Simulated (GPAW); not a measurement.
# Energy-loss spectra of TiO2 (model structure) at finite momentum

What would EELS show for TiO2 (model structure) at finite q? The cell was made here by substitution or stacking, whether or not such a phase is known. The cell given below was relaxed beforehand with the unnamed code.

Method: DFT, PBE, plane-wave PAW (GPAW data sets), scalar-relativistic, RPA, finite momentum transfer, in GPAW 26.7.0.

### Step 1. The starting structure

The cell holds 3 atoms: 1 Ti and 2 O. Cell: a = 2.989 Å, b = 2.989 Å, c = 18.848 Å, α = 90.0°, β = 90.0°, γ = 120.0°. All S replaced by O in a single layer of TiS2. Vacuum lies along c.

Coordinates:

```cif
data_structure
_symmetry_space_group_name_H-M 'P 1'
_symmetry_Int_Tables_number 1
_cell_length_a 2.9892
_cell_length_b 2.9892
_cell_length_c 18.8475
_cell_angle_alpha 90.000
_cell_angle_beta 90.000
_cell_angle_gamma 120.000
_cell_volume 145.85
loop_
_atom_site_label
_atom_site_type_symbol
_atom_site_fract_x
_atom_site_fract_y
_atom_site_fract_z
_atom_site_occupancy
Ti1 Ti 0.00000 0.00000 0.50000 1
O2 O 0.33333 0.66667 0.44880 1
O3 O 0.66667 0.33333 0.55120 1
```

### Step 2. Ground state

The self-consistent density comes first; it also tells whether there is a gap, which decides the occupations and the need for a Drude term.

This step: DFT, PBE, plane-wave PAW (GPAW data sets), scalar-relativistic, ground state (GPAW 26.7.0).

Contents of gs.py:

```python
from ase import Atoms
from ase.dft.bandgap import bandgap
from gpaw import GPAW, PW, FermiDirac

atoms = Atoms(['Ti', 'O', 'O'],
              cell=[[2.98919468, 0.00000000, 0.00000000],
                    [-1.49459734, 2.58871853, 0.00000000],
                    [0.00000000, 0.00000000, 18.84750000]],
              scaled_positions=[[1.00000000, 1.00000000, 0.50000000],
                                [0.33333333, 0.66666667, 0.44879672],
                                [0.66666667, 0.33333333, 0.55120328]],
              pbc=[True, True, False])
atoms.calc = GPAW(mode=PW(500), xc='PBE', kpts={'size': (9, 9, 1), 'gamma': True},
                  occupations=FermiDirac(0.05), maxiter=150, txt='gs.txt')
print('energy (eV)', atoms.get_potential_energy())
print('Fermi level (eV)', atoms.calc.get_fermi_level())
print('valence electrons', atoms.calc.get_number_of_electrons())
print('gap (eV)', bandgap(atoms.calc, output=None)[0])
print('direct gap (eV)', bandgap(atoms.calc, direct=True, output=None)[0])
atoms.calc.write('gs.gpw')
```

Command:

```sh
$ OMP_NUM_THREADS=1 python gs.py
```

Numbers of over 12 decimals in the logs are rounded to 6 here.

Log:

```text
__  _  _
 | _ |_)|_||  |
 |__||  | ||/\| - 26.7.0

Versions:
  Python: 3.12.14
  ASE:    3.29.0
  Numpy:  2.5.5
  Scipy:  1.18.1
  Libxc:  7.0.0

Input parameters:
  mode=PW(ecut=500.0),
  kpts=MonkhorstPack(size=(9, 9, 1), gamma=True),
  maxiter=150,
  occupations=Occupations(name='fermi-dirac', width=0.05, fixmagmom=False),
  xc=XC(name='PBE')

Diagonalizing LCAO Hamiltonian
Converting LCAO to pw mode

           OTi
[...]
|         17 |         1.921 |     0.000 |
|         18 |         2.410 |     0.000 |

Gap: 2.764 eV
Transition (v -> c):
  (s=0, k=4, n=11, [0.33, -0.11, 0.00]) -> (s=0, k=0, n=12, [0.00, 0.00, 0.00])
Direct/indirect transitions are different
Direct gap: 2.908 eV
Transition at: (s=0, k=0, n=11, [0.00, 0.00, 0.00])
vacuum-level: 2.845  # V

--- standard output ---
energy (eV) -24.907828
Fermi level (eV) -4.381366
valence electrons 24.0
gap (eV) 2.763621
direct gap (eV) 2.907639
[key lines of the parts left out:]
Converged in 14 steps
Free energy:     -24.907828
dipole moment: (-4.814138, -8.338332, 0.000005)  # |e|*Ang
```

Wall time 18 s (1 thread of Arm Neoverse V1, shared host); peak memory 0.18 GiB.

This step gave:

| Quantity | Value |
| --- | --- |
| energy | -24.91 eV |
| Fermi energy | -4.381 eV |
| gap on the k-mesh | 2.764 eV |
| direct gap on the mesh | 2.908 eV |
| electrons | 24 |

There is a gap, 2.76 eV on this mesh (points off the mesh can give less).

### Step 3. Bands for the response

At the fixed density, many empty bands are solved on the mesh of the response, since the spectrum sums over them.

This step: DFT, PBE, plane-wave PAW (GPAW data sets), scalar-relativistic, bands at fixed density (GPAW 26.7.0).

Contents of nscf.py:

```python
from ase.dft.bandgap import bandgap
from gpaw import GPAW, FermiDirac

calc = GPAW('gs.gpw').fixed_density(kpts={'size': (24, 24, 1), 'gamma': True}, nbands=37, convergence={'bands': 31},
                                    occupations=FermiDirac(0.001), txt='nscf.txt')
print('gap (eV)', bandgap(calc, output=None)[0])
print('direct gap (eV)', bandgap(calc, direct=True, output=None)[0])
calc.write('full.gpw', mode='all')
```

Command:

```sh
$ OMP_NUM_THREADS=1 python nscf.py
```

Log:

```text
Diagonalizing LCAO Hamiltonian
Converting LCAO to pw mode
convergence criteria:
- Maximum integral of absolute [eigenst]ate change: 4e-08 eV^2 / valence electron
maximum number of iterations: 150

SCF iterations
|iter     |      energy | eigst |  dens |
|iter:   1||             | +2.87 |       |
|iter:   2||             | +1.47 |       |
|iter:   3||             | +0.20 |       |
[...]
|iter:  10||             | -6.43 |       |
|iter:  11||             | -7.29 |       |
|iter:  12||             | -7.86c|       |
SCF steps: 12
  __  _  _
 | _ |_)|_||  |
 |__||  | ||/\| - 26.7.0

Versions:
  Python: 3.12.14
  ASE:    3.29.0
  Numpy:  2.5.5
  Scipy:  1.18.1
  Libxc:  7.0.0

Input parameters:
  mode=PW(ecut=500.0),
  convergence={'bands': 31},
  gpts=array([16, 16, 98]),
  kpts=MonkhorstPack(size=(24, 24, 1), gamma=True),
  maxiter=150,
  nbands=37,
  occupations=Occupations(name='fermi-dirac', width=0.001, fixmagmom=False),
  parallel={},
  xc=XC(name='PBE')

--- standard output ---
gap (eV) 2.718179
direct gap (eV) 2.907639
```

It took 2.1 min on 1 thread; peak memory 0.36 GiB.

This step gave:

* gap on the k-mesh: 2.718 eV

### Step 4. Loss at finite momentum

The inverse dielectric function at finite momentum is what electrons and inelastic X-rays measure.

This step: DFT, PBE, plane-wave PAW (GPAW data sets), scalar-relativistic, RPA, finite momentum transfer (GPAW 26.7.0).

Contents of eels.py:

```python
import numpy as np
from gpaw.response.df import DielectricFunction

df = DielectricFunction('full.gpw', frequencies={'type': 'nonlinear', 'domega0': 0.03, 'omega2': 8},
                        ecut=50,
                        eta=0.05,
                        nbands=31,
                        truncation='2D',
                        txt='df.txt')
for i, q_c in enumerate([[0.0000000000, 0.0416666667, 0.0000000000], [0.0000000000, 0.0833333333, 0.0000000000], [0.0000000000, 0.2083333333, 0.0000000000], [0.0000000000, 0.3333333333, 0.0000000000], [0.0000000000, 0.5000000000, 0.0000000000]]):
    df.get_eels_spectrum(xc='RPA', q_c=np.array(q_c), filename=f'eels_{i}.csv')
```

Command:

```sh
$ OMP_NUM_THREADS=1 python eels.py
```

Log:

```text
Using integrator: PointIntegrator
NonLinearFrequencyDescriptor(from 0.000 to 78.754 eV, 518 points)
Nonperiodic BCs:  [False False  True]
Using integrator: PointIntegrator
NonLinearFrequencyDescriptor(from 0.000 to 78.754 eV, 518 points)
Nonperiodic BCs:  [False False  True]

Calculating chi0 body with:
    Ground state adapter containing:
    Number of spins: 1
    Number of kpoints: 576
    Number of irreducible kpoints: 61
    Number of completely occupied states: 12
    Number of partially occupied states: 12

    Linear response parametrization:
    q_c: [0.0, 0.0416666667, 0.0]
    Number of frequency points: 518
    Planewave cutoff: 50.0
    Number of bands: 31
    Number of planewaves: 117
    Broadening (eta): 0.05

Integrating chi0 body.

Symmetries of q_c:
    Direct symmetries (Uq -> q): 2
    Indirect symmetries (TUq -> q): 0
In total 2 allowed symmetries.

300 groups of equivalent kpoints. 47.916667% reduction.

Integral kind: spectral function
```

Wall time 3.5 min (1 thread); peak memory 0.58 GiB.

Numbers from this step:

| Item | Value |
| --- | --- |
| centre of weight of the strongest loss peak in the window | 9.049 eV |

The loss function −Im 1/ε(q,E) has structure finer than the step of the table below, so its rows give means over 0.5 eV, whole bins alone (the curve runs from 0 to 11.6 eV). Peaks (eV: height): q = 0.10 Å⁻¹ 7.61: 1.12, 8.39: 2.30, 8.96: 2.37, 9.89: 2.14; q = 0.20 Å⁻¹ 9.42: 1.18, 10.45: 2.28; q = 0.51 Å⁻¹ 10.88: 0.921; q = 0.81 Å⁻¹ 11.10: 0.511; q = 1.21 Å⁻¹ 5.61: 0.0500, 8.89: 0.0997, 11.40: 0.188.

The momentum lies along (0.00, 1.00, 0.00); shown as far as the bands summed reach, 12 eV; for a sheet the height is as the program scales it. Table of loss function −Im 1/ε(q,E) by energy loss; means over each step:

```
energy loss (eV)  q = 0.10 Å⁻¹  q = 0.20 Å⁻¹  q = 0.51 Å⁻¹  q = 0.81 Å⁻¹  q = 1.21 Å⁻¹
             0.5        6.2e-4        3.0e-4        1.2e-4        7.4e-5        4.8e-5
             1.0       0.00132        6.4e-4        2.4e-4        1.5e-4        1.0e-4
             1.5       0.00222       0.00106        3.9e-4        2.5e-4        1.6e-4
             2.0       0.00364       0.00168        6.0e-4        3.9e-4        2.4e-4
             2.5       0.00733       0.00308       0.00108        7.0e-4        3.9e-4
             3.0        0.0688        0.0252       0.00668       0.00527       0.00182
             3.5         0.175        0.0734        0.0209        0.0114       0.00867
             4.0         0.188        0.0800        0.0309        0.0194       0.00866
             4.5         0.336         0.122        0.0275        0.0149       0.00901
             5.0         0.400         0.176        0.0571        0.0304        0.0267
             5.5         0.358         0.161        0.0599        0.0477        0.0471
             6.0         0.283         0.119        0.0506        0.0431        0.0423
             6.5         0.429         0.165        0.0476        0.0333        0.0225
             7.0         0.490         0.183        0.0637        0.0377        0.0220
             7.5         0.884         0.275        0.0862        0.0522        0.0264
             8.0         0.925         0.289         0.103        0.0533        0.0273
             8.5          1.99         0.535         0.108        0.0628        0.0449
             9.0          2.02         0.837         0.179         0.107        0.0818
             9.5          1.21         0.994         0.236         0.122        0.0620
            10.0          1.73          1.18         0.272         0.146        0.0606
            10.5         0.709          1.99         0.512         0.231         0.101
            11.0         0.260         0.708         0.805         0.416         0.165
```

### Step 5. What came out

| Item | Value |
| --- | --- |
| centre of weight of the strongest loss peak in the window (loss at finite momentum, q = 0.10 per Å) | 9.05 eV |

What this shows: At q = 0.10 Å⁻¹ the loss function has distinct maxima near 7.6 eV, 8.4 eV, 9.0 eV and 9.9 eV. Heights and fine structure depend on the k-mesh and the broadening typed. The window ends at 12 eV, and stronger loss can lie above it. Excitons are missing, and the PBE gap sets the onset of loss too low as a rule.

[Machine, clock and banner lines and Python warnings are left out of the logs.]

[Logs are printed without paths, hosts, clocks, repeated set-up lines and the standing remarks that a program may print on its own settings, such as how far it seeks lower states.]

[Hosts, paths, dates, database ids (printed as entryN), source tags and the programs' standing remarks are cut or masked in the printed files.]
